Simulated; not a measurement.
# Preparing BiPO4 (P2_1/m) as a host crystal

Aim: the runs on the perfect crystal BiPO4 (P2_1/m) that a defect calculation needs first.

Program: an electronic-structure code. Level of theory: plane-wave PAW DFT, PBEsol; single point of the host's primitive cell on a dense mesh; PAW set soft_1, in the first sound run; inputs show where later runs differ. Results are calculated unless marked as measured.

Report form: the programs' logs are mostly left out.

### 1. The starting structure

Symmetry: Cmcm, No. 63, orthorhombic system. Conventional cell: a = 6.996 Å, b = 6.355 Å, c = 7.198 Å, α = 90.00°, β = 90.00°, γ = 90.00°. Bi has 8 O at 2.38 to 2.70 Å nearest. P has 4 O at 1.54 to 1.56 Å nearest. Nearest to O lie 1 P at 1.56 Å and 2 Bi at 2.38 to 2.41 Å. O has 1 P at 1.54 Å and 2 Bi at 2.39 to 2.70 Å nearest. Farther neighbours and most contacts between anions are not listed. That group holds within 0.01 Å; judged at 0.001 Å it is P2_1/m (No. 11).

### 2. Primitive cell on a dense mesh

A dense mesh gives the host's converged energy, against which the supercell's sampling is tested.

dense/input.yaml reads:

```yaml
crystal:
  lattice:
    - [4.7249831427, 0.0, -0.0235137375]
    - [0.0, 7.1978263517, 0.0]
    - [-0.4294805951, 0.0, 4.7064667086]
  atoms:
    - { symbol: Bi, position: [0.1348010597, 0.75, 0.1345471455] }
    - { symbol: Bi, position: [0.8651989403, 0.25, 0.8654528545] }
    - { symbol: P, position: [0.6568022629, 0.75, 0.6563079946] }
    - { symbol: P, position: [0.3431977371, 0.25, 0.3436920054] }
    - { symbol: O, position: [0.8114937731, 0.5817794232, 0.8112302087] }
    - { symbol: O, position: [0.3112914757, 0.25, 0.6654325432] }
    - { symbol: O, position: [0.1885062269, 0.0817794232, 0.1887697913] }
    - { symbol: O, position: [0.1885062269, 0.4182205768, 0.1887697913] }
    - { symbol: O, position: [0.8114937731, 0.9182205768, 0.8112302087] }
    - { symbol: O, position: [0.6887085243, 0.75, 0.3345674568] }
    - { symbol: O, position: [0.3348994871, 0.75, 0.6875340032] }
    - { symbol: O, position: [0.6651005129, 0.25, 0.3124659968] }
basis:
  ecutwfc: 420
  xc_grid: 2
hamiltonian:
  xc: pbesol
  pseudopotentials: { kind: paw, paw: { folder: soft_1 }, xc_functional: pbe }
kpoints:
  mp_grid: { grid: [6, 4, 6] }
scf:
  occupations: { method: fermi_dirac, width: 0.01 }
  max_iter: 80
```

Started as:

```bash
> dft run input.yaml --threads 4 --pin off --max-ram 15073MiB --backend cpu --events-out ev --progress --plain --runs-dir out
```

The job ended after 6.3 s (4 threads of Arm Neoverse V2, shared host; peak memory 0.71 GiB; 24 s of CPU time).

### 3. Self-consistent run

This step: plane-wave PAW DFT, PBEsol; single point of the defect-free supercell, a test of its k-points; PAW set soft_1.

System of this step: BiPO4 (P2_1/m). The structure is orthorhombic, space group Cmcm (No. 63). Conventional cell: a = 6.996 Å, b = 6.355 Å, c = 7.198 Å, α = 90.00°, β = 90.00°, γ = 90.00°. Nearest to Bi lie 8 O at 2.38 to 2.70 Å. Nearest to P lie 4 O at 1.54 to 1.56 Å. O has 1 P at 1.56 Å and 2 Bi at 2.38 to 2.41 Å nearest. O has 1 P at 1.54 Å and 2 Bi at 2.39 to 2.70 Å nearest. Farther neighbours and most contacts between anions are not listed. That group holds within 0.01 Å; judged at 0.001 Å it is P2_1/m (No. 11).

pristine.sampling/input.yaml reads:

```yaml
crystal:
  lattice:
    - [-0.4294805951, 7.1978263517, 4.7064667086]
    - [4.2955025476, 0.0, 4.6829529711]
    - [4.7249831427, 7.1978263517, -0.0235137375]
  atoms:
    - { symbol: Bi, position: [0.3748730429, 0.7596741026, 0.3751269571] }
    - { symbol: Bi, position: [0.8748730429, 0.2596741026, 0.8751269571] }
    - { symbol: Bi, position: [0.1251269571, 0.7403258974, 0.1248730429] }
    - { symbol: Bi, position: [0.6251269571, 0.2403258974, 0.6248730429] }
    - { symbol: P, position: [0.3747528658, 0.2815551288, 0.3752471342] }
    - { symbol: P, position: [0.8747528658, 0.7815551288, 0.8752471342] }
    - { symbol: P, position: [0.1252471342, 0.2184448712, 0.1247528658] }
    - { symbol: P, position: [0.6252471342, 0.7184448712, 0.6247528658] }
    - { symbol: O, position: [0.2907579294, 0.5204722793, 0.2910214938] }
    - { symbol: O, position: [0.7907579294, 0.0204722793, 0.7910214938] }
    - { symbol: O, position: [0.3020705337, 0.3633620095, 0.9479294663] }
    - { symbol: O, position: [0.8020705337, 0.8633620095, 0.4479294663] }
    - { symbol: O, position: [0.0410214938, 0.1477482975, 0.0407579294] }
    - { symbol: O, position: [0.5410214938, 0.6477482975, 0.5407579294] }
    - { symbol: O, position: [0.2092420706, 0.9795277207, 0.2089785062] }
    - { symbol: O, position: [0.7092420706, 0.4795277207, 0.7089785062] }
    - { symbol: O, position: [0.4589785062, 0.3522517025, 0.4592420706] }
    - { symbol: O, position: [0.9589785062, 0.8522517025, 0.9592420706] }
    - { symbol: O, position: [0.1979294663, 0.1366379905, 0.5520705337] }
    - { symbol: O, position: [0.6979294663, 0.6366379905, 0.0520705337] }
    - { symbol: O, position: [0.051317258, 0.6362167452, 0.698682742] }
    - { symbol: O, position: [0.551317258, 0.1362167452, 0.198682742] }
    - { symbol: O, position: [0.448682742, 0.8637832548, 0.801317258] }
    - { symbol: O, position: [0.948682742, 0.3637832548, 0.301317258] }
basis:
  ecutwfc: 420
  xc_grid: 2
hamiltonian:
  xc: pbesol
  pseudopotentials: { kind: paw, paw: { folder: soft_1 }, xc_functional: pbe }
kpoints:
  mp_grid: { grid: [1, 1, 1], shift: [0.25, 0.25, 0.25] }
scf:
  occupations: { method: fermi_dirac, width: 0.01 }
  max_iter: 80
```

It took 0.99 s on 4 threads; peak memory 0.52 GiB.

Numbers from this step:

```yaml
energy_over_dense_mesh: -0.06371 eV/atom
```

### 4. Defect free supercell relaxed from its symmetric sites

This cell, the one that will hold the defects, is built from the relaxed host. Its coarser k-points can move the atoms a little, so it is relaxed from the symmetric sites, as the reference for the test of stability.

This step: plane-wave PAW DFT, PBEsol; relaxation of the defect-free supercell from its symmetric sites; PAW set soft_1.

pristine.symmetric/input.yaml, as its differences from pristine.sampling/input.yaml of step 3:

```diff
@@ -37,3 +37,3 @@
 kpoints:
-  mp_grid: { grid: [1, 1, 1], shift: [0.25, 0.25, 0.25] }
+  mp_grid: { grid: [2, 2, 2], shift: [0.5, 0.5, 0.5] }
 scf:
@@ -41 +41,12 @@
   max_iter: 80
+output:
+  forces: true
+relax:
+  f_tol: 0.01
+  max_steps: 60
+  escape_saddle: false
+checkpoint:
+  write: "../pristine.symmetric.run"
+  compress: false
+  write_wavefunctions: false
+  write_every: 100000
```

It took 7.8 s on 4 threads; peak memory 0.97 GiB; 29 s of CPU time.

Step by step:

```csv
step,energy less that of the first step (eV),largest force component (eV/Å)
1,0.0000,0.0291
2,-0.0005,0.0262
3,-0.0006,0.0232
4,-0.0006,0.0107
5,-0.0006,0.0025
```

Final coordinates:

```xyz
24
Lattice="-0.4295 7.1978 4.7065 4.2955 0.0000 4.6830 4.7250 7.1978 -0.0235" Properties=species:S:1:pos:R:3 pbc="T T T"
Bi    4.8787    5.3983    5.3172
Bi    4.8787   12.5962    5.3172
Bi    3.7123    1.7995    4.0487
Bi    3.7123    8.9973    4.0487
P     2.8215    5.3983    3.0728
P     7.1170   12.5961    7.7557
P     1.4740    1.7995    1.6102
P     5.7695    8.9973    6.2931
O     3.4858    4.1877    3.7984
O     3.4858   11.3856    3.7984
O     5.9110    8.9974    3.1028
O     5.4815    8.9974    7.8092
O     0.8098    0.5889    0.8846
O     5.1053    7.7867    5.5676
O     5.1052    3.0101    5.5675
O     5.1052   10.2079    5.5675
O     3.4857    6.6090    3.7983
O     7.7812   13.8068    8.4813
O     3.1095    5.3983    1.5567
O     2.6800    5.3983    6.2631
O     6.0111    5.3983    3.2021
O     1.2861    5.3983    3.2256
O     7.3049    8.9974    6.1403
O     2.5799    8.9974    6.1638
```

From the first step to the last the energy fell by 0.001 eV, and the largest move was 0.006 Å (Bi1 and 3 other atoms alike).

### 5. Defect free supercell relaxed from displaced atoms

This step: plane-wave PAW DFT, PBEsol; relaxation of the defect-free supercell from random displacements, a test of the host's stability; PAW set soft_1.

pristine.rattled/input.yaml, as its differences from pristine.symmetric/input.yaml of step 4:

```diff
@@ -45,6 +45,6 @@
   f_tol: 0.01
-  max_steps: 60
-  escape_saddle: false
+  max_steps: 120
+  random_displacement: { amplitude: 0.08, seed: 1825 }
 checkpoint:
-  write: "../pristine.symmetric.run"
+  write: "../pristine.rattled.run"
   compress: false
```

Elapsed: 16 s, on 4 threads; peak memory 0.93 GiB.

Step by step:

```csv
step,energy less that of the first step (eV),largest force component (eV/Å)
1,0.0000,5.8482
2,-1.0637,4.1973
3,-1.6571,0.0959
4,-1.6602,0.0061
5,-1.6602,0.0061
```

The atoms that moved most (Å, from the sites as typed, ahead of the random displacement, the mean shift of all atoms taken out):

```csv
atom,dx,dy,dz,length
O24,-0.012,-0.001,0.036,0.038
O23,-0.012,0.002,0.035,0.037
O11,-0.033,0.000,0.011,0.035
O12,-0.033,0.001,0.011,0.035
O22,0.012,-0.003,-0.024,0.027
O21,0.012,0.002,-0.024,0.027
O19,0.022,0.002,-0.013,0.026
O20,0.022,-0.002,-0.013,0.025
```

The relaxed structure:

```xyz
24
Lattice="-0.4295 7.1978 4.7065 4.2955 0.0000 4.6830 4.7250 7.1978 -0.0235" Properties=species:S:1:pos:R:3 pbc="T T T"
Bi    4.8935    5.3893    5.3207
Bi    4.8935   12.5872    5.3207
Bi    3.7146    1.7905    4.0604
Bi    3.7136    8.9885    4.0614
P     2.8426    5.3894    3.0698
P     7.1379   12.5875    7.7528
P     1.4666    1.7904    1.6322
P     5.7624    8.9892    6.3147
O     3.5051    4.1789    3.7970
O     3.5018   11.3767    3.7993
O     5.8840    8.9884    3.1218
O     5.4549    8.9894    7.8280
O     0.8106    0.5798    0.8995
O     5.1063    7.7782    5.5830
O     5.1064    3.0011    5.5825
O     5.1052   10.1995    5.5826
O     3.5013    6.6003    3.7997
O     7.8003   13.7977    8.4805
O     3.1398    5.3913    1.5549
O     2.7097    5.3881    6.2613
O     6.0315    5.3916    3.1900
O     1.3066    5.3868    3.2130
O     7.2990    8.9902    6.1824
O     2.5739    8.9876    6.2067
```

The relaxation ends 69 meV an atom lower than the displaced start, with a largest force component of 0.0061 eV/Å.

### 6. What came out

| Item | Value |
| --- | --- |
| supercell relaxed in its symmetry less the displaced and relaxed one | 0.000 eV |
| energy an atom at one point at (¼, ¼, ¼) less that on the dense mesh | -0.064 eV |

What this shows: Step 5: The energy fell by 1.660 eV from the randomly displaced start; against the sites as typed, O24 ends farthest off, by 0.04 Å, once the mean shift is taken out. The displaced cell ends within 0.01 eV of the symmetric one relaxed in its symmetry, so no lower structure shows in this supercell. All at zero temperature.

[Logs are printed without paths, hosts, clocks, repeated set-up lines and the standing remarks that a program may print on its own settings, such as how far it seeks lower states.]

[Hosts, paths, dates, database ids (printed as entryN), source tags and the programs' standing remarks are cut or masked in the printed files.]

[Runs of the host that timed out are not shown.]

[For some hosts the program warned that the k-mesh of the response run may be too coarse for force constants and the static dielectric constant; such warnings are not always shown.]
